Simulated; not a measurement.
# Dielectric function and optical constants of LaSb

Aim: the dielectric function of LaSb, and the optical constants that follow from it.

Program: an electronic-structure code. Level of theory: DFT, PBE, plane-wave PAW, default files, scalar-relativistic, independent-particle optical response without local fields. Results are calculated unless marked as measured.

### Step 1. Set-up

Symmetry: Fm-3m, No. 225, cubic system. Conventional cell: a = 6.490 Å, b = 6.490 Å, c = 6.490 Å, α = 90.00°, β = 90.00°, γ = 90.00°. La has 6 Sb at 3.25 Å nearest. Sb has 6 La at 3.25 Å nearest. Farther neighbours are not listed.

As a file:

```cif
data_structure
_symmetry_space_group_name_H-M 'P 1'
_symmetry_Int_Tables_number 1
_cell_length_a 4.5891
_cell_length_b 4.5891
_cell_length_c 4.5891
_cell_angle_alpha 60.000
_cell_angle_beta 60.000
_cell_angle_gamma 60.000
_cell_volume 68.34
loop_
_atom_site_label
_atom_site_type_symbol
_atom_site_fract_x
_atom_site_fract_y
_atom_site_fract_z
_atom_site_occupancy
La1 La 0.00000 0.00000 0.00000 1
Sb2 Sb 0.50000 0.50000 0.50000 1
```

### Step 2. Ground state and bands

The self-consistent density comes first; it also tells whether there is a gap, which decides the occupations and the need for a Drude term.

This step: DFT, PBE, plane-wave PAW, default files, scalar-relativistic, ground state.

The input, input.yaml:

```yaml
crystal:
  lattice:
    - [0.0, 3.245, 3.245]
    - [3.245, 0.0, 3.245]
    - [3.245, 3.245, 0.0]
  atoms:
    - { symbol: La, position: [0.0, 0.0, 0.0] }
    - { symbol: Sb, position: [0.5, 0.5, 0.5] }
kpoints:
  mp_grid: { grid: [6, 6, 6] }
  band_path:
    path:
      - [[0.0, 0.0, 0.0], [0.5, 0.0, 0.5], [0.5, 0.25, 0.75], [0.375, 0.375, 0.75], [0.0, 0.0, 0.0], [0.5, 0.5, 0.5], [0.625, 0.25, 0.625], [0.5, 0.25, 0.75], [0.5, 0.5, 0.5], [0.375, 0.375, 0.75]]
      - [[0.625, 0.25, 0.625], [0.5, 0.0, 0.5]]
    npoints: 7
scf:
  occupations: { method: fermi_dirac, width: 0.05 }
  n_extra_bands: 6
hamiltonian:
  xc: pbe
  pseudopotentials: { kind: paw }
output:
  forces: true
  stress: true
  populations: true
  write_bands: true
  write_density: true
  write_potential: true
  elf: true
  volumetric_format: npy
```

Run with:

```sh
$ dft run input.yaml --threads 2 --pin off --max-ram 5120MiB --backend cpu --events-out ev --progress --plain --runs-dir out
```

Numbers of over 12 decimals in the logs are rounded to 6 here.

Output:

```text
La: projections on atomic orbitals take those of the free atom [Kr 4d10] 4f0 5s2 5p6 5d1 6s2, of charge +0.00 (hamiltonian.pseudopotentials.projection_atoms); the dataset's partial waves leave at most 1.9e-5 of an orbital's norm unspanned inside its sphere
scf.n_extra_bands = 6 over 13 filled bands (N_el = 26.0): the run solves 19 bands
Engine: dft, x86_64-unknown-linux-gnu
Pseudopotentials: kind: paw
Pseudopotential: La, paw, valence charge 11, recommended cutoff 420 eV (normal), La.paw
Pseudopotential: Sb, paw, valence charge 15, recommended cutoff 420 eV (normal), Sb.paw
Functional definition: PBE
  parameter kappa = 0.804
  parameter beta = 0.066725
  exchange = pbe_x(kappa = kappa, mu = beta*pi^2/3)
  correlation = pbe_c(beta = beta)
Crystal: 2 atoms, lattice volume = 68.340 Å³
Basis set: ecut = 420 eV, 1363 PW (Γ), exchange–correlation on 64×64×64 points (8 copies of the dense FFT grid, shifted against one another)
Bands: 19, of which v1, the nominal top of the filled ones, is band 13 counted from 1 (12 counted from 0)
Symmetry: 48 space group operations
Space group: Fm-3m (ITA 225), of the structure as read, at distance tolerance 4.1e-5 Å
k-points: 16 of 216
Non-local potential: La, projectors of the file, l = 0: 3, l = 1: 2, l = 2: 2, l = 3: 3
Non-local potential: Sb, projectors of the file, l = 0: 2, l = 1: 2, l = 2: 2, l = 3: 2
PAW form: soft (Blöchl's): semilocal exchange-correlation on the pseudo side does not see the compensation charge
PAW one-centre angular grid: La, 590 points (default); XC on 64 Gauss nodes
PAW one-centre angular grid: Sb, 590 points (default); XC on 64 Gauss nodes
Initial density: superposition of atomic densities (neutral atoms: chi_scale 0, normalization atom), corrected by the library's trained network
Initial wavefunctions: pseudopotential atomic-orbital guess
Functional: x = pbe(κ = 0.804, μ = 0.219515), c = pbe(β = 0.066725)
SCF iter   1: F=—  HF=-12737.124328 eV  |F-HF|=—  |Δ(HF+E_count)|=         —  Δρ=1.35e-3  dr2=2.56e-3  ethr=1.77e-3  ⟨swp⟩=5.8  Hψ=1328  notcnv=0
preconditioner: auto → none  [insulator: Δε(μ)=0.219 eV  Ē_g=10.768 eV  σ=0.050 eV  W_gap=0.78  n_scr=14 (ndim 8)  ℏωp=16.8 eV  f_vac=0.000  D(μ)=0.32/eV (n_scr^D=0)  ε∞_Penn≈3.4]
SCF iter   2: F=—  HF=-12737.122874 eV  |F-HF|=—  |Δ(HF+E_count)|=   1.45e-3  Δρ=9.29e-4  dr2=1.10e-3  ethr=9.86e-6  ⟨swp⟩=2.7  Hψ=772  notcnv=0  defer=11
SCF iter   3: F=—  HF=-12737.122558 eV  |F-HF|=—  |Δ(HF+E_count)|=   3.15e-4  Δρ=3.54e-4  dr2=4.36e-5  ethr=4.23e-6  ⟨swp⟩=2.7  Hψ=544  notcnv=0  defer=11
SCF iter   4: F=—  HF=-12737.122627 eV  |F-HF|=—  |Δ(HF+E_count)|=   6.86e-5  Δρ=1.47e-4  dr2=1.63e-5  ethr=1.68e-7  ⟨swp⟩=2.0  Hψ=494  notcnv=0  defer=11
SCF iter   5: F=—  HF=-12737.122620 eV  |F-HF|=—  |Δ(HF+E_count)|=   7.48e-6  Δρ=3.25e-5  dr2=9.42e-7  ethr=6.28e-8  ⟨swp⟩=2.0  Hψ=483  notcnv=0  defer=11
SCF iter   6: F=—  HF=-12737.122619 eV  |F-HF|=—  |Δ(HF+E_count)|=   1.41e-7  Δρ=1.61e-5  dr2=1.27e-7  ethr=3.62e-9  ⟨swp⟩=2.1  Hψ=484  notcnv=0  defer=11
SCF iter   7: F=-12737.122619 eV  HF=-12737.122619 eV  |F-HF|=2.25e-8  |Δ(HF+E_count)|=   4.18e-8  Δρ=6.01e-6  dr2=2.14e-8  ethr=3.85e-10  ⟨swp⟩=10.3  Hψ=1840  notcnv=0
SCF 1 converged in 7 iterations: F = -12737.122619 eV  dr2 = 2.14e-8
  greatest PAW one-centre occupation: 0.995 electrons in one spin orbital (limit 2), on the Sb atom at site 1 (counted from 0), in its partial waves of l = 2
NSCF: frozen V_eff on 72 k-points
SCF converged after 7 iterations
Free energy (F): -12737.122619 eV
Harris-Foulkes:  -12737.122619 eV  (|F-HF|=2.25e-8)
Internal energy: -12737.119447 eV  (E = F + TS)
E sigma→0 (E₀):  -12737.121033 eV
Entropy (-TS):   -0.003172 eV (-1.586 meV/atom)
Fermi energy:    9.589980 eV
--- Per-component energies (eV) ---
  E_band       = -213.006832
  E_kinetic    = 399.492942
  E_local      = -2064.431562  (includes V_loc(G=0)·N_el)
  E_nonlocal   = 459.036570
  E_hartree    = 899.190225
  E_xc         = -278.009035
  E_vxc        = -244.182435  (∫ρ·V_xc dr)
  E_paw        = -9993.589834  (= ΣΔE_a)
  E_vpaw       = -561.295530  (= ΣTr[D̂ρ^β])
  E_aug_tail   = -0.000002  (compensation charges beyond the density's cutoff)
  E_ewald      = -2158.808750
  E_smearing   = -0.003172  (= −TS)
  E_closure    = -0.000000  (closes the sum)
  Σ components = -12737.122619   (vs F -12737.122619, Δ=0.00e0)
--- Forces (eV/Å), atoms counted from 1 ---
  atom   1  La    -0.00000000     0.00000000     0.00000000
  atom   2  Sb     0.00000000    -0.00000000    -0.00000000
  max |Σ_I F_I| component: 5.65e-29 eV/Å
--- Stress (GPa, compression-positive) ---
        1.558830       0.000000      -0.000000
       -0.000000       1.558830       0.000000
        0.000000      -0.000000       1.558830
  P = ⅓ Tr σ = 1.5588 GPa (15.588 kbar)
--- Band table (eV; the first three rows and the last of 16) ---
  k-point 0: bands = [... 9 lower, 0.7100, 9.8514, 9.8514, 9.8514, 10.9377, 10.9377, 10.9377, 11.5753, ... 2 higher]
  k-point 1: bands = [... 9 lower, 0.9971, 8.6570, 9.1263, 9.1263, 10.9998, 11.2146, 11.2146, 11.7729, ... 2 higher]
  k-point 2: bands = [... 9 lower, 1.6411, 7.1100, 8.3099, 8.3099, 11.2233, 11.5914, 11.5914, 11.8511, ... 2 higher]
  k-point 15: bands = [... 9 lower, 1.4943, 8.1755, 8.2049, 8.4805, 10.7910, 11.6275, 11.7732, 11.8030, ... 2 higher]
--- Löwdin populations: 2 sites ---
  site symbol       q [e]
     0     La     10.7004
     1     Sb     15.2701
  spilling = 0.001133 (of n_electrons = 26.000000)
```

The job ended after 4.6 s (2 threads of Intel Xeon 6975P-C (Granite Rapids), shared host; peak memory 0.4 GiB; 4.6 s of CPU time).

This step gave:

| Property | Result |
| --- | --- |
| free energy | -12737.1226 eV |
| Fermi energy | 9.590 eV |
| electrons | 26 |
| symmetry operations | 48 |
| pressure | 1.559 GPa |
| volume | 68.34 Å³ |
| gap on the path | 0 eV |

There are states at the Fermi level within the smearing, so the occupations stay smeared and the carriers get a Drude term. The cell is left with a pressure of 1.6 GPa, as it stands unrelaxed at this level.

Electronic bands along the path, in eV, zero at the Fermi level; # counts the bands kept:

| point | #1 | #2 | #3 | #4 | #5 | #6 | #7 | #8 |
| --- | --- | --- | --- | --- | --- | --- | --- | --- |
| Γ | -8.88 | 0.26 | 0.26 | 0.26 | 1.35 | 1.35 | 1.35 | 1.99 |
| 0.43 of the way | -8.41 | -1.85 | -0.22 | -0.22 | 0.55 | 2.05 | 2.05 | 2.11 |
| X | -8.31 | -1.44 | -0.22 | -0.22 | -0.18 | 2.15 | 2.18 | 2.23 |
| 0.57 of the way | -8.14 | -1.43 | -1.20 | -1.02 | 1.00 | 2.08 | 2.18 | 2.22 |
| W | -8.02 | -1.69 | -1.32 | -1.32 | 1.76 | 1.76 | 2.20 | 2.20 |
| 0.57 of the way | -8.03 | -1.75 | -1.40 | -1.08 | 1.30 | 2.02 | 2.17 | 2.21 |
| K | -8.04 | -1.78 | -1.42 | -0.94 | 1.09 | 2.11 | 2.12 | 2.21 |
| 0.57 of the way | -8.27 | -1.85 | -1.09 | -0.66 | 1.59 | 1.68 | 2.04 | 2.16 |
| Γ | -8.88 | 0.26 | 0.26 | 0.26 | 1.35 | 1.35 | 1.35 | 1.99 |
| 0.43 of the way | -8.43 | -1.42 | -0.74 | -0.74 | 1.44 | 1.75 | 1.75 | 2.23 |
| L | -7.56 | -3.16 | -1.58 | -1.58 | 1.87 | 2.09 | 2.09 | 2.27 |
| 0.43 of the way | -7.71 | -2.82 | -1.48 | -1.43 | 1.80 | 2.03 | 2.08 | 2.24 |
| U | -8.04 | -1.78 | -1.42 | -0.94 | 1.09 | 2.11 | 2.12 | 2.21 |
| 0.43 of the way | -8.03 | -1.75 | -1.40 | -1.08 | 1.30 | 2.02 | 2.17 | 2.21 |
| W | -8.02 | -1.69 | -1.32 | -1.32 | 1.76 | 1.76 | 2.20 | 2.20 |
| 0.43 of the way | -7.85 | -2.42 | -1.40 | -1.30 | 1.79 | 1.87 | 2.14 | 2.21 |
| L | -7.56 | -3.16 | -1.58 | -1.58 | 1.87 | 2.09 | 2.09 | 2.27 |
| 0.43 of the way | -7.71 | -2.82 | -1.48 | -1.43 | 1.80 | 2.03 | 2.08 | 2.24 |
| K | -8.04 | -1.78 | -1.42 | -0.94 | 1.09 | 2.11 | 2.12 | 2.21 |
| jump to U | -8.04 | -1.78 | -1.42 | -0.94 | 1.09 | 2.11 | 2.12 | 2.21 |
| 0.43 of the way | -8.21 | -1.44 | -1.07 | -0.53 | 0.50 | 2.14 | 2.16 | 2.22 |
| X | -8.31 | -1.44 | -0.22 | -0.22 | -0.18 | 2.15 | 2.18 | 2.23 |

The electronic bands as a text plot (rows in eV, shown from -8.0 to 2.0 only):

```
    1.8 |* *         ***  ******  *  ********   ************
    1.4 |**          * *      *********      ** **          **
    1.0 | **        *   **                     *              *
    0.6 |   *      *
    0.2 |**  ***  *             ****                           **
   -0.3 | *********            ***  *                          **
   -0.7 |          *          **    **                        **
   -1.1 |  *        ************      *      ***** **       **
   -1.5 |       **************       * **************************
   -1.9 |   ****       ***    *       *       ***  **        *
   -2.4 |                 * **               *              *
   -2.8 |                  *           *    *        **   **
   -3.2 |                               ****           ***
   -3.6 |
   -4.0 |
   -4.4 |
   -4.9 |
   -5.3 |
   -5.7 |
   -6.1 |
   -6.5 |
   -7.0 |
   -7.4 |                                *              *
   -7.8 |                 ****         ** *****    ***** *****
         Γ       X    W  K        Γ      L     U  W     L   K|U X
```

ELF in the ac plane of the conventional cell at fractional y = 0.000, with atoms of La and Sb within 0.2 Å of it. It is the smooth field of the valence electrons, not physical close to the nuclei.

Ten even steps from '0' (0.00) to '9' (0.81), each cell a mean:
```
279536520014653894
998326642235742699
974126765557741268
431114666666521123
544321223332212445
667631135642125776
346741489996226754
024643797699436531
003654992169636520
014653894279536520
235742699998326642
557741268974126765
666521123431114666
332212445544321223
642125776667631135
996226754346741489
699436531024643797
169636520003654992
```

Valence density in the ac plane of the conventional cell at fractional y = 0.000, with atoms of La and Sb within 0.2 Å of it. It is the smooth field of the valence electrons, not physical close to the nuclei.

Ten steps, logarithmic in the rise over the least value, from '0' (0 e/Å³) to '9' (18 e/Å³), each cell a mean:
```
444211258973211344
443101235642100244
321000122321000123
110000011110000001
110000001100000001
211000012210000012
432100134432000123
753111244443101247
974211344444211369
973211344444211258
642100244443101235
321000123321000122
110000001110000011
100000001110000001
210000012211000012
432000123432100134
443101247753111244
444211369974211344
```

### Step 3. Spectrum

The spectrum is a sum over vertical transitions between filled and empty bands at the fixed density, so many empty bands are needed.

This step: DFT, PBE, plane-wave PAW, default files, scalar-relativistic, independent-particle optical response without local fields.

input.yaml, the sections that differ from step 2:

```yaml
kpoints:
  mp_grid: { grid: [8, 8, 8] }
scf:
  occupations: { method: fermi_dirac, width: 0.1 }
output:
  optics:
    e_range: [0, 30]
    de: 0.05
    sigma: 0.2
    drude_damping: 0.1
    nscf_kmesh: { grid: [11, 11, 11] }
    bands: auto
# crystal, hamiltonian: as in step 2
```

Output:

```text
[...]
Crystal: 2 atoms, lattice volume = 68.340 Å³
Basis set: ecut = 420 eV, 1363 PW (Γ)
Bands: 17, of which v1, the nominal top of the filled ones, is band 13 counted from 1 (12 counted from 0)
Symmetry: 48 space group operations
[...]
k-points: 29 of 512
[...]
SCF iter   1: F=—  HF=-12737.133303 eV  |F-HF|=—  |Δ(HF+E_count)|=         —  Δρ=1.40e-3  dr2=2.60e-3  ethr=1.77e-3  ⟨swp⟩=4.9  Hψ=2107  notcnv=0
[...]
SCF iter   9: F=-12737.131918 eV  HF=-12737.131918 eV  |F-HF|=7.28e-12  |Δ(HF+E_count)|=  2.40e-10  Δρ=4.72e-8  dr2=1.25e-12  ethr=1.00e-12  ⟨swp⟩=3.0  Hψ=2005  notcnv=0
SCF 1 converged in 9 iterations: F = -12737.131918 eV  dr2 = 1.25e-12
[...]
NSCF: frozen V_eff on 56 k-points
output.optics: what the bands over the 66 summed would add to eps1, eps2 and the energy-loss function is held between a lower and an upper bound (5 Lanczos steps). eps1, eps2 and their loss function (loss_summed_bands) are given on every row as the summed bands alone make them. Along an axis, on a row where the two bounds hold the loss function to about 1 % of the greater of itself and 0.5 % of |1/eps|, its cell (loss_completed) is given, with the completed eps1 and eps2 that it is formed of (a cell that is left empty reads nan in the table and null in the record). The two bounds hold it so along every axis on all 600 rows up to 30.000 eV. [rest of the remark cut]
SCF converged after 9 iterations
Free energy (F): -12737.131918 eV
[...]
Internal energy: -12737.121129 eV  (E = F + TS)
E sigma→0 (E₀):  -12737.126523 eV
Entropy (-TS):   -0.010789 eV (-5.394 meV/atom)
Fermi energy:    9.661851 eV
[...]
--- Band table (eV; the first three rows and the last of 29) ---
  k-point 0: bands = [... 9 lower, 0.7048, 9.8477, 9.8477, 9.8477, 10.9377, 10.9377, 10.9377, 11.5735]
  k-point 1: bands = [... 9 lower, 0.8709, 9.0711, 9.3694, 9.3694, 10.9834, 11.1096, 11.1096, 11.7132]
  k-point 2: bands = [... 9 lower, 1.2988, 7.8231, 8.6638, 8.6638, 11.0739, 11.4353, 11.4353, 11.8311]
  k-point 28: bands = [... 9 lower, 1.5663, 7.8946, 8.2646, 8.2646, 11.3526, 11.3526, 11.7859, 11.7859]
```

It took 1.8 min on 2 threads; peak memory 1.3 GiB.

This step gave:

| Quantity | Value |
| --- | --- |
| main peak of the optical conductivity above 1 eV, first axis | 20.23 eV |
| centre of weight of the strongest loss peak in the window | 22.58 eV |
| Drude plasma energy, first axis | 1.716 eV |
| bands summed | 66 |
| spectra valid up to | 32.81 eV |
| program's estimate of the k-sum error in Im epsilon | 0.03 % |
| electrons in the f-sum | 23.92 |

The Im ε, any direction has structure finer than the step of the table below, so its rows give means over 1 eV, whole bins alone (the curve runs from 0.3 to 30 eV). Peaks (eV: height): 3.2: 13.2, 4.7: 11.5, 20.2: 2.93.

The Im ε, any direction by photon energy; means over each step:

photon energy (eV), Im ε, any direction and a bar:
```
        1       14.4 ##############################
        2       11.2 #######################
        3       12.5 ##########################
        4        9.6 ####################
        5       10.5 ######################
        6        5.9 ############
        7        3.8 ########
        8        1.3 ###
        9        1.1 ##
       10        1.5 ###
       11        1.3 ###
       12        0.8 #
       13        0.5 #
       14        0.2 
       15        0.2 
       16        0.2 
       17        0.7 #
       18        1.1 ##
       19        1.5 ###
       20        2.6 #####
       21        1.2 ##
       22        0.5 #
       23        0.3 
       24        0.3 
       25        0.4 #
       26        0.3 
       27        0.1 
       28        0.2 
       29        0.1
```

(Part 1 of 2 ends here.)

[Logs are printed without paths, hosts, clocks, repeated set-up lines and the standing remarks that a program may print on its own settings, such as how far it seeks lower states.]

[Hosts, paths, dates, database ids (printed as entryN), source tags and the programs' standing remarks are cut or masked in the printed files.]
